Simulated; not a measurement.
# Monolayer Bi2Te3, strain +4 %: surface electronic structure, part 2 of 2

Aim: the bands that angle-resolved photoemission would see on monolayer Bi2Te3, strain +4 %, and the vacuum level. Spin–orbit coupling is left out of the bands unless a step names it.

DFT, PBEsol, plane-wave PAW, scalar-relativistic; PAW set soft_1.

So far, gap on the k-mesh (eV): step 2 (relaxing the atoms) 0.495.

## 3. Layer-resolved bands, DOS and potential (continued)

A(k,E), middle over k along the path and E. Zero: valence-band maximum.

Values in eV⁻¹, 12 rows by 16 columns, each cell a mean:
```
0.89 0.69 0.68 0.46 0.15 0.05 0.03 0.04 0.16 0.44 0.68 0.68 0.61 0.68 0.91 0.89
0.13 0.31 0.37 0.51 0.54 0.15 0.05 0.07 0.38 0.55 0.58 0.57 0.57 0.49 0.30 0.13
0.47 0.47 0.44 0.56 0.56 0.67 0.71 0.71 0.62 0.60 0.39 0.32 0.28 0.39 0.46 0.46
0.03 0.04 0.12 0.20 0.41 0.65 0.47 0.55 0.48 0.27 0.22 0.21 0.21 0.13 0.05 0.03
0.46 0.36 0.31 0.34 0.34 0.29 0.43 0.37 0.33 0.30 0.21 0.11 0.10 0.12 0.29 0.46
0.48 0.58 0.63 0.63 0.83 1.04 1.29 1.15 0.81 0.76 0.73 0.79 0.79 0.76 0.62 0.48
0.27 0.26 0.44 0.65 0.65 1.04 0.98 1.06 1.03 0.72 0.52 0.38 0.30 0.34 0.32 0.28
0.38 0.59 0.50 0.68 0.62 0.13 0.04 0.06 0.32 0.54 0.64 0.77 0.84 0.80 0.63 0.36
0.88 0.68 0.61 0.18 0.03 0.02 0.01 0.02 0.02 0.15 0.37 0.39 0.38 0.40 0.60 0.91
0.03 0.03 0.02 0.02 0.01 0.01 0.01 0.01 0.01 0.01 0.02 0.05 0.07 0.06 0.04 0.03
0.01 0.01 0.01 0.01 0.01 0.01 0.01 0.01 0.01 0.01 0.01 0.01 0.01 0.01 0.01 0.01
0.01 0.01 0.00 0.00 0.01 0.14 0.24 0.21 0.04 0.00 0.00 0.00 0.01 0.01 0.01 0.01
```
Columns: k along the path (Å⁻¹) from 0 to 2.17; rows upwards: E (eV) from -7.43 to 4.98.

Peaks of A(k,E) at the labelled points: for each region the eleven nearest the zero at most, each over 6 % of that point's highest, and the highest may be left out; weight and spread sum the levels within three half widths or 0.3 eV, so near peaks share levels. Peaks of the spectral function, the first 40 of 87 rows:

| point | weight on | E (eV) | A (1/eV) | weight near the peak | rms spread of levels (eV) |
| --- | --- | --- | --- | --- | --- |
| K | total | -3.87 | 3.532 | 1 | 0 |
| K | total | -3.43 | 6.617 | 2 | 0 |
| K | total | -2.73 | 3.424 | 1 | 0 |
| K | total | -1.87 | 6.494 | 2 | 0 |
| K | total | -0.69 | 3.414 | 1 | 0 |
| K | total | -0.07 | 6.496 | 2 | 0 |
| K | total | 2.55 | 4.206 | 3 | 0.113 |
| K | total | 2.77 | 6.896 | 3 | 0.113 |
| K | total | 4.25 | 4.009 | 3 | 0.13 |
| K | total | 4.53 | 6.764 | 3 | 0.13 |
| K | top | -3.87 | 1.274 | 0.372 | 0 |
| K | top | -3.43 | 1.581 | 0.464 | 0 |
| K | top | -2.73 | 1.575 | 0.472 | 0 |
| K | top | -1.87 | 2.789 | 0.862 | 0 |
| K | top | -0.69 | 1.113 | 0.324 | 0 |
| K | top | -0.07 | 2.167 | 0.666 | 0 |
| K | top | 2.55 | 1.741 | 1.221 | 0.114 |
| K | top | 2.77 | 2.766 | 1.221 | 0.114 |
| K | top | 4.25 | 1.431 | 0.967 | 0.134 |
| K | top | 4.53 | 2.05 | 0.967 | 0.134 |
| K | middle | -3.85 | 0.982 | 0.255 | 0 |
| K | middle | -3.43 | 3.452 | 1.07 | 0 |
| K | middle | -2.73 | 0.273 | 0.057 | 0 |
| K | middle | -1.87 | 0.914 | 0.276 | 0 |
| K | middle | -0.69 | 1.186 | 0.352 | 0 |
| K | middle | -0.07 | 2.161 | 0.667 | 0 |
| K | middle | 2.55 | 0.721 | 0.556 | 0.108 |
| K | middle | 2.77 | 1.36 | 0.556 | 0.108 |
| K | middle | 4.27 | 1.145 | 1.063 | 0.119 |
| K | middle | 4.53 | 2.659 | 1.063 | 0.119 |
| Γ | total | -7.31 | 3.183 | 1 | 0 |
| Γ | total | -1.39 | 7.437 | 3 | 0.132 |
| Γ | total | -1.07 | 10.1 | 3 | 0.023 |
| Γ | total | -0.51 | 13.11 | 4 | 0.004 |
| Γ | total | 0.49 | 3.441 | 1 | 0 |
| Γ | total | 1.43 | 6.61 | 2 | 0 |
| Γ | total | 1.99 | 3.591 | 1 | 0 |
| Γ | total | 2.63 | 6.53 | 2 | 0 |
| Γ | top | -7.31 | 1.091 | 0.343 | 0 |
| Γ | top | -1.37 | 2.046 | 0.745 | 0.129 |

The DOS has structure finer than the step of the table below, so its rows give means over 2 eV, whole bins alone (the curve runs from -24.4 to 5.84 eV). Peaks (eV: height): total -22.5: 87.0, -0.4: 11.0; Te 5p -2.6: 4.15, -1.9: 4.71, -0.4: 10.4, 2.4: 3.58; Te 5s -11.1: 1.48, -10.0: 6.14, -9.5: 2.37, -8.5: 1.60; Bi 6p -2.6: 2.88, -2.0: 3.04, 2.4: 4.60, 2.8: 3.32; Bi 6s -11.7: 1.54, -11.1: 2.32, -10.8: 2.18, -8.5: 1.21.

The DOS by E, zero at the valence-band maximum; means over each step; values in states/eV/cell:

| E (eV) | total | Te 5p | Te 5s | Bi 6p | Bi 6s | Bi 5d |
| --- | --- | --- | --- | --- | --- | --- |
| -22 | 10.00 | 0.00982 | 0.00345 | 3.6e-4 | 9.7e-6 | 9.99 |
| -20 | 0 | 0 | 0 | 0 | 0 | 0 |
| -18 | 0 | 0 | 0 | 0 | 0 | 0 |
| -16 | 0 | 0 | 0 | 0 | 0 | 0 |
| -14 | 0 | 0 | 0 | 0 | 0 | 0 |
| -12 | 1.25 | 0.0792 | 0.464 | 0.0641 | 0.641 | 3.2e-4 |
| -10 | 2.79 | 0.0931 | 1.70 | 0.209 | 0.781 | 0.00299 |
| -8 | 0.958 | 0.0381 | 0.507 | 0.0436 | 0.368 | 3.8e-4 |
| -6 | 0 | 0 | 3.1e-5 | 0 | 2.4e-5 | 0 |
| -4 | 1.45 | 0.775 | 0.0285 | 0.627 | 0.00521 | 7.4e-4 |
| -2 | 4.34 | 2.54 | 0.116 | 1.60 | 0.0387 | 0.00294 |
| 0 | 3.27 | 2.94 | 0.0159 | 0.126 | 0.136 | 0.00495 |
| 2 | 3.35 | 1.26 | 0.117 | 1.81 | 0.0191 | 0.00118 |
| 4 | 3.23 | 1.06 | 0.0329 | 1.26 | 0.00426 | 2.2e-4 |

Simulated valence spectra by photon energy, shown to 13 eV, since a deeper line would dwarf them at some energies; the 100 % can be that line's tail at the edge; this run's widths, added to any smearing of the DOS itself: Gaussian 0.1 eV, Lorentzian 0.1 eV plus 0.03 an eV of depth. The intensity by binding energy, zero at the valence-band maximum; values in % of the maximum within 13 eV:

| binding energy (eV) | 21.2 eV | 40.8 eV | 60 eV | 1486.7 eV | 5950 eV |
| --- | --- | --- | --- | --- | --- |
| -1.0 | 1.06 | 1.76 | 3.69 | 1.39 | 1.45 |
| -0.5 | 2.60 | 3.34 | 5.28 | 2.94 | 3.06 |
| 0.0 | 45.1 | 45.3 | 45.1 | 46.1 | 47.8 |
| 0.5 | 85.9 | 86.4 | 86.6 | 85.8 | 86.2 |
| 1.0 | 17.3 | 19.3 | 20.6 | 16.1 | 17.9 |
| 1.5 | 45.9 | 51.3 | 50.6 | 40.7 | 47.6 |
| 2.0 | 60.4 | 67.3 | 65.8 | 52.7 | 62.7 |
| 2.5 | 51.0 | 56.4 | 55.1 | 43.9 | 52.7 |
| 3.0 | 32.4 | 35.4 | 35.6 | 27.7 | 33.4 |
| 3.5 | 19.8 | 22.0 | 23.5 | 17.2 | 20.9 |
| 4.0 | 21.7 | 24.1 | 25.5 | 18.7 | 22.8 |
| 4.5 | 3.04 | 4.42 | 7.62 | 3.33 | 3.96 |
| 5.0 | 1.08 | 2.41 | 6.00 | 1.79 | 2.08 |
| 5.5 | 0.666 | 2.07 | 5.94 | 1.57 | 1.83 |
| 6.0 | 0.506 | 2.00 | 6.19 | 1.61 | 1.92 |
| 6.5 | 0.456 | 2.07 | 6.65 | 1.87 | 2.32 |
| 7.0 | 0.556 | 2.38 | 7.62 | 2.79 | 3.75 |
| 7.5 | 1.21 | 3.58 | 10.6 | 6.52 | 9.58 |
| 8.0 | 1.70 | 4.54 | 12.9 | 8.95 | 13.3 |
| 8.5 | 4.81 | 9.94 | 25.1 | 24.2 | 37.0 |
| 9.0 | 5.25 | 11.9 | 30.7 | 29.4 | 44.5 |
| 9.5 | 5.62 | 14.4 | 37.1 | 34.6 | 51.5 |
| 10.0 | 6.41 | 18.4 | 46.8 | 45.3 | 66.4 |
| 10.5 | 5.62 | 10.9 | 26.9 | 24.6 | 38.1 |
| 11.0 | 6.95 | 12.9 | 30.5 | 29.8 | 47.0 |
| 11.5 | - | 10.3 | 26.0 | 21.7 | 33.7 |
| 12.0 | - | 7.85 | 21.9 | 14.5 | 21.9 |
| 12.5 | - | 5.78 | 18.7 | 7.96 | 11.4 |

Maxima picked by a test of local sharpness, so broad peaks and shoulders can be missing; peaks within 0.45 eV of a curve's cut are left out. Valence peaks, by row, the first 40 of 45 rows:

| photon energy (eV) | binding energy (eV) | height (% of the maximum within 13 eV) | main shell | its share (%) |
| --- | --- | --- | --- | --- |
| 21.2 | 9.984 | 6.504 | Bi 6p | 61.49 |
| 21.2 | 9.284 | 5.959 | Bi 6s | 43.6 |
| 21.2 | 3.884 | 25.27 | Te 5p | 54.33 |
| 21.2 | 3.234 | 37.3 | Te 5p | 55.87 |
| 21.2 | 2.584 | 57.21 | Te 5p | 58.89 |
| 21.2 | 1.884 | 71.76 | Te 5p | 61.68 |
| 21.2 | 0.3841 | 100 | Te 5p | 96.78 |
| 40.8 | 22.43 | 2338 | Bi 5d | 99.99 |
| 40.8 | 11.03 | 12.97 | Te 5s | 26.22 |
| 40.8 | 9.934 | 18.91 | Te 5s | 51.02 |
| 40.8 | 3.884 | 27.91 | Bi 6p | 50.07 |
| 40.8 | 3.234 | 40.51 | Bi 6p | 49.1 |
| 40.8 | 2.584 | 62.99 | Te 5p | 51.88 |
| 40.8 | 1.884 | 80.02 | Te 5p | 55.39 |
| 40.8 | 0.3841 | 100 | Te 5p | 93.1 |
| 60 | 22.43 | 9110 | Bi 5d | 100 |
| 60 | 11.03 | 30.61 | Bi 5d | 38.66 |
| 60 | 9.934 | 48.26 | Te 5s | 62.87 |
| 60 | 7.784 | 13.43 | Bi 5d | 50.69 |
| 60 | 3.884 | 29.02 | Bi 6p | 42.45 |
| 60 | 3.234 | 40.48 | Bi 6p | 43.31 |
| 60 | 2.584 | 61.22 | Te 5p | 47.59 |
| 60 | 1.884 | 77.76 | Te 5p | 50.83 |
| 60 | 0.3841 | 100 | Te 5p | 83.01 |
| 1487 | 22.43 | 1117 | Bi 5d | 99.97 |
| 1487 | 10.98 | 29.96 | Te 5s | 44.19 |
| 1487 | 9.934 | 46.75 | Te 5s | 83.48 |
| 1487 | 9.384 | 35.09 | Te 5s | 71.22 |
| 1487 | 7.784 | 10.29 | Te 5s | 57.87 |
| 1487 | 3.884 | 21.62 | Te 5p | 62.62 |
| 1487 | 3.234 | 31.58 | Te 5p | 64.99 |
| 1487 | 2.584 | 49.04 | Te 5p | 66.79 |
| 1487 | 1.884 | 62.48 | Te 5p | 68.4 |
| 1487 | 0.3841 | 100 | Te 5p | 94.27 |
| 5950 | 22.43 | 957.7 | Bi 5d | 99.96 |
| 5950 | 10.98 | 47.26 | Bi 6s | 50.52 |
| 5950 | 9.934 | 68.39 | Te 5s | 82.11 |
| 5950 | 9.384 | 52.51 | Te 5s | 68.26 |
| 5950 | 8.584 | 38.96 | Te 5s | 58.57 |
| 5950 | 7.784 | 15.47 | Te 5s | 55.35 |

The planar mean, electrostatic potential oscillates, so the rows of the table below give means over windows of 0.5 Å about each position, cut where the curve ends. Its maxima inside the range that stand out by 2 % of the span (Å: eV): 10.29: -1.16, 11.28: -1.72, 12.26: -1.16. Its minima: 9.30: -6.69, 10.85: -2.58, 11.70: -2.58, 13.25: -6.69.

From the valence-band maximum. The planar mean, electrostatic potential by z; means over each step:

z (Å), planar mean, electrostatic potential (eV) and a bar from the least value:
```
      0.0       5.66 ##############################
      0.5       5.66 ##############################
      1.0       5.66 ##############################
      1.5       5.66 ##############################
      2.0       5.66 ##############################
      2.5       5.66 ##############################
      3.0       5.66 ##############################
      3.5       5.66 ##############################
      4.0       5.66 ##############################
      4.5       5.65 ##############################
      5.0       5.64 ##############################
      5.5       5.58 ##############################
      6.0       5.34 #############################
      6.5       4.41 ###########################
      7.0       0.95 ##################
      7.5      -1.67 ############
      8.0      -2.63 #########
      8.5      -4.06 ######
      9.0      -5.64 ##
      9.5      -6.25 
     10.0      -3.21 ########
     10.5      -1.71 ###########
     11.0      -2.21 ##########
     11.5      -2.14 ##########
     12.0      -1.83 ###########
     12.5      -2.84 #########
     13.0      -6.07 
     13.5      -5.83 #
     14.0      -4.18 #####
     14.5      -2.81 #########
     15.0      -1.74 ###########
     15.5       0.50 #################
     16.0       4.18 ##########################
     16.5       5.30 #############################
     17.0       5.57 ##############################
     17.5       5.64 ##############################
     18.0       5.65 ##############################
     18.5       5.66 ##############################
     19.0       5.66 ##############################
     19.5       5.66 ##############################
     20.0       5.66 ##############################
     20.5       5.66 ##############################
     21.0       5.66 ##############################
     21.5       5.66 ##############################
     22.0       5.66 ##############################
```

Window up to 5.8 eV. Shell moments, by row:

| element | shell | occupied states an atom | centre of occupied part (eV) | rms width of occupied part (eV) | centre up to the window's top (eV) | rms width up to the window's top (eV) |
| --- | --- | --- | --- | --- | --- | --- |
| Te | 5s | 1.886 | -9.483 | 2.077 | -8.852 | 3.357 |
| Te | 5p | 4.313 | -1.75 | 2.133 | -0.4518 | 2.865 |
| Bi | 6s | 1.969 | -9.433 | 3.023 | -9.29 | 3.271 |
| Bi | 6p | 2.635 | -3.337 | 2.649 | 0.07281 | 3.678 |
| Bi | 5d | 9.998 | -22.42 | 0.6755 | -22.42 | 0.7374 |

The spectra weight each projected shell by its atomic cross section (Dirac–Hartree–Slater) and angular factor, for unpolarised light with the analyser at 54.7° from the beam. Broadening, on top of any smearing of the DOS itself: a Gaussian of 0.1 eV and a Lorentzian of 0.1 eV plus 0.03 times the binding energy (full widths), Fermi edge at 300 K. Each atom is damped by exp[−depth/(λ cos θ)], θ = 30° from the normal, λ from the universal curve. Curves are cut 10 eV under the photon energy, above any shell that the free atom's threshold puts out of reach, or at the lower edge of the window: 11.2 eV at 21.2 eV, 24.4 eV at 40.8 eV, 24.4 eV at 60 eV, 24.4 eV at 1486.7 eV and 24.4 eV at 5950 eV. Dipole terms alone, which is rough above 3 keV; no background, satellites or final-state effects.

How the area divides among the shells (%):

| shell | 21.2 eV | 40.8 eV | 60 eV | 1486.7 eV | 5950 eV |
| --- | --- | --- | --- | --- | --- |
| Te 5s | 0.6 | 0.7 | 0.6 | 4.9 | 7.5 |
| Te 5p | 67.2 | 4.4 | 1.1 | 8.4 | 8.7 |
| Bi 6s | 5.0 | 0.3 | 0.1 | 2.2 | 4.5 |
| Bi 6p | 27.1 | 2.3 | 0.5 | 2.0 | 3.7 |
| Bi 5d | 0.0 | 92.3 | 97.7 | 82.5 | 75.6 |

Regions along c: top from 12.6 to 18.8 Å, middle from 10.0 to 12.6 Å.

States with weight above 0.08 nearest the zero at K of the zone, within the window kept, -7.6 to 5.0 eV (levels that the program groups as degenerate share a row):

| E (eV) | weight, total | weight, top | weight, middle |
| --- | --- | --- | --- |
| -3.87 | 1.00 | 0.37 | 0.26 |
| -3.43 | 2.00 | 0.46 | 1.07 |
| -2.73 | 1.00 | 0.47 | 0.06 |
| -1.88 | 2.00 | 0.86 | 0.28 |
| -0.70 | 1.00 | 0.32 | 0.35 |
| -0.08 | 2.00 | 0.67 | 0.67 |
| 2.52 | 1.00 | 0.42 | 0.16 |
| 2.77 | 2.00 | 0.80 | 0.40 |
| 4.24 | 1.00 | 0.37 | 0.26 |
| 4.52 | 2.00 | 0.60 | 0.80 |

States with weight above 0.08 nearest the zero at Γ of the zone, within the window kept, -7.6 to 5.0 eV (levels that the program groups as degenerate share a row):

| E (eV) | weight, total | weight, top | weight, middle |
| --- | --- | --- | --- |
| -1.39 | 2.00 | 0.52 | 0.96 |
| -1.11 | 1.00 | 0.23 | 0.54 |
| -1.06 | 2.00 | 0.92 | 0.16 |
| -0.53 | 1.00 | 0.47 | 0.07 |
| -0.52 | 2.00 | 0.65 | 0.71 |
| -0.51 | 1.00 | 0.45 | 0.10 |
| 0.49 | 1.00 | 0.29 | 0.41 |
| 1.43 | 2.00 | 0.81 | 0.38 |
| 1.99 | 1.00 | 0.29 | 0.41 |
| 2.62 | 2.00 | 0.76 | 0.48 |

States with weight above 0.08 nearest the zero at M of the zone, within the window kept, -7.6 to 5.0 eV (levels that the program groups as degenerate share a row):

| E (eV) | weight, total | weight, top | weight, middle |
| --- | --- | --- | --- |
| -2.82 | 1.00 | 0.29 | 0.42 |
| -2.68 | 1.00 | 0.43 | 0.13 |
| -2.52 | 1.00 | 0.27 | 0.45 |
| -1.99 | 1.00 | 0.47 | 0.06 |
| -1.48 | 1.00 | 0.41 | 0.18 |
| -0.63 | 1.00 | 0.38 | 0.24 |
| -0.46 | 1.00 | 0.29 | 0.42 |
| -0.39 | 1.00 | 0.36 | 0.28 |
| 1.52 | 1.00 | 0.39 | 0.21 |
| 2.46 | 1.00 | 0.41 | 0.18 |

The largest force component on a free atom is 0.110 eV/Å. The relaxation held a dispersion term that this run leaves out, so the two needn't agree; the term doesn't enter the levels.

## 4. What came out

```json
{
  "ionisation potential": "5.66 eV",
  "electron affinity (Kohn–Sham)": "5.21 eV"
}
```

The valence top of monolayer Bi2Te3, strain +4 % lies 5.66 eV below the vacuum and the lowest empty level 5.21 eV. The gap on the path is indirect, from a point between K and Γ to Γ. At 21.2 eV the valence spectrum has its highest listed peaks within 10.8 eV at 0.4 eV (Te 5p), 1.9 eV (Te 5p), 2.6 eV (Te 5p), 3.2 eV (Te 5p) and 3.9 eV (Te 5p). At 1486.7 eV the valence spectrum has its highest listed peaks within 13 eV at 0.4 eV (Te 5p), 1.9 eV (Te 5p), 2.6 eV (Te 5p), 9.4 eV (Te 5s) and 9.9 eV (Te 5s), and the deeper Bi 5d line at 22.4 eV is higher still (without the spin–orbit splitting that a measurement shows). The shell named is the one with most of the intensity, cross sections included, not always the one with most states there. The strain counts from the parent's lattice, not from this functional's own. Where the k-mesh misses a band edge that the path finds, ionisation potential and affinity are moved to the path's edges (step: bands). Semilocal functionals put filled localised shells such as Bi 5d too near the top of the filled states. Spin–orbit coupling is left out, which matters for the heavy atoms here. The affinity uses the Kohn–Sham gap, which is too small, so the true affinity is lower and the true ionisation potential usually higher.

Wall times of the underlying runs (Bi2Te3, 5 atoms, k-mesh 6×6×1, cutoff 420 eV), all on 4 threads of Intel Xeon at 2.50GHz (Skylake/Cascade Lake), shared host:

| run | level | wall time |
| --- | --- | --- |
| relaxation of atoms | PBEsol+D3(BJ) | 38 s |
| SCF, states at listed k-points and DOS | PBEsol | 39 s |

[Logs are printed without paths, hosts, clocks, repeated set-up lines and the standing remarks that a program may print on its own settings, such as how far it seeks lower states.]

[Hosts, paths, dates, database ids (printed as entryN), source tags and the programs' standing remarks are cut or masked in the printed files.]

[Maps of the electrostatic potential energy from the program leave out the sawtooth potential of an applied field or a dipole correction, so their vacuum need not be flat; work functions include it.]
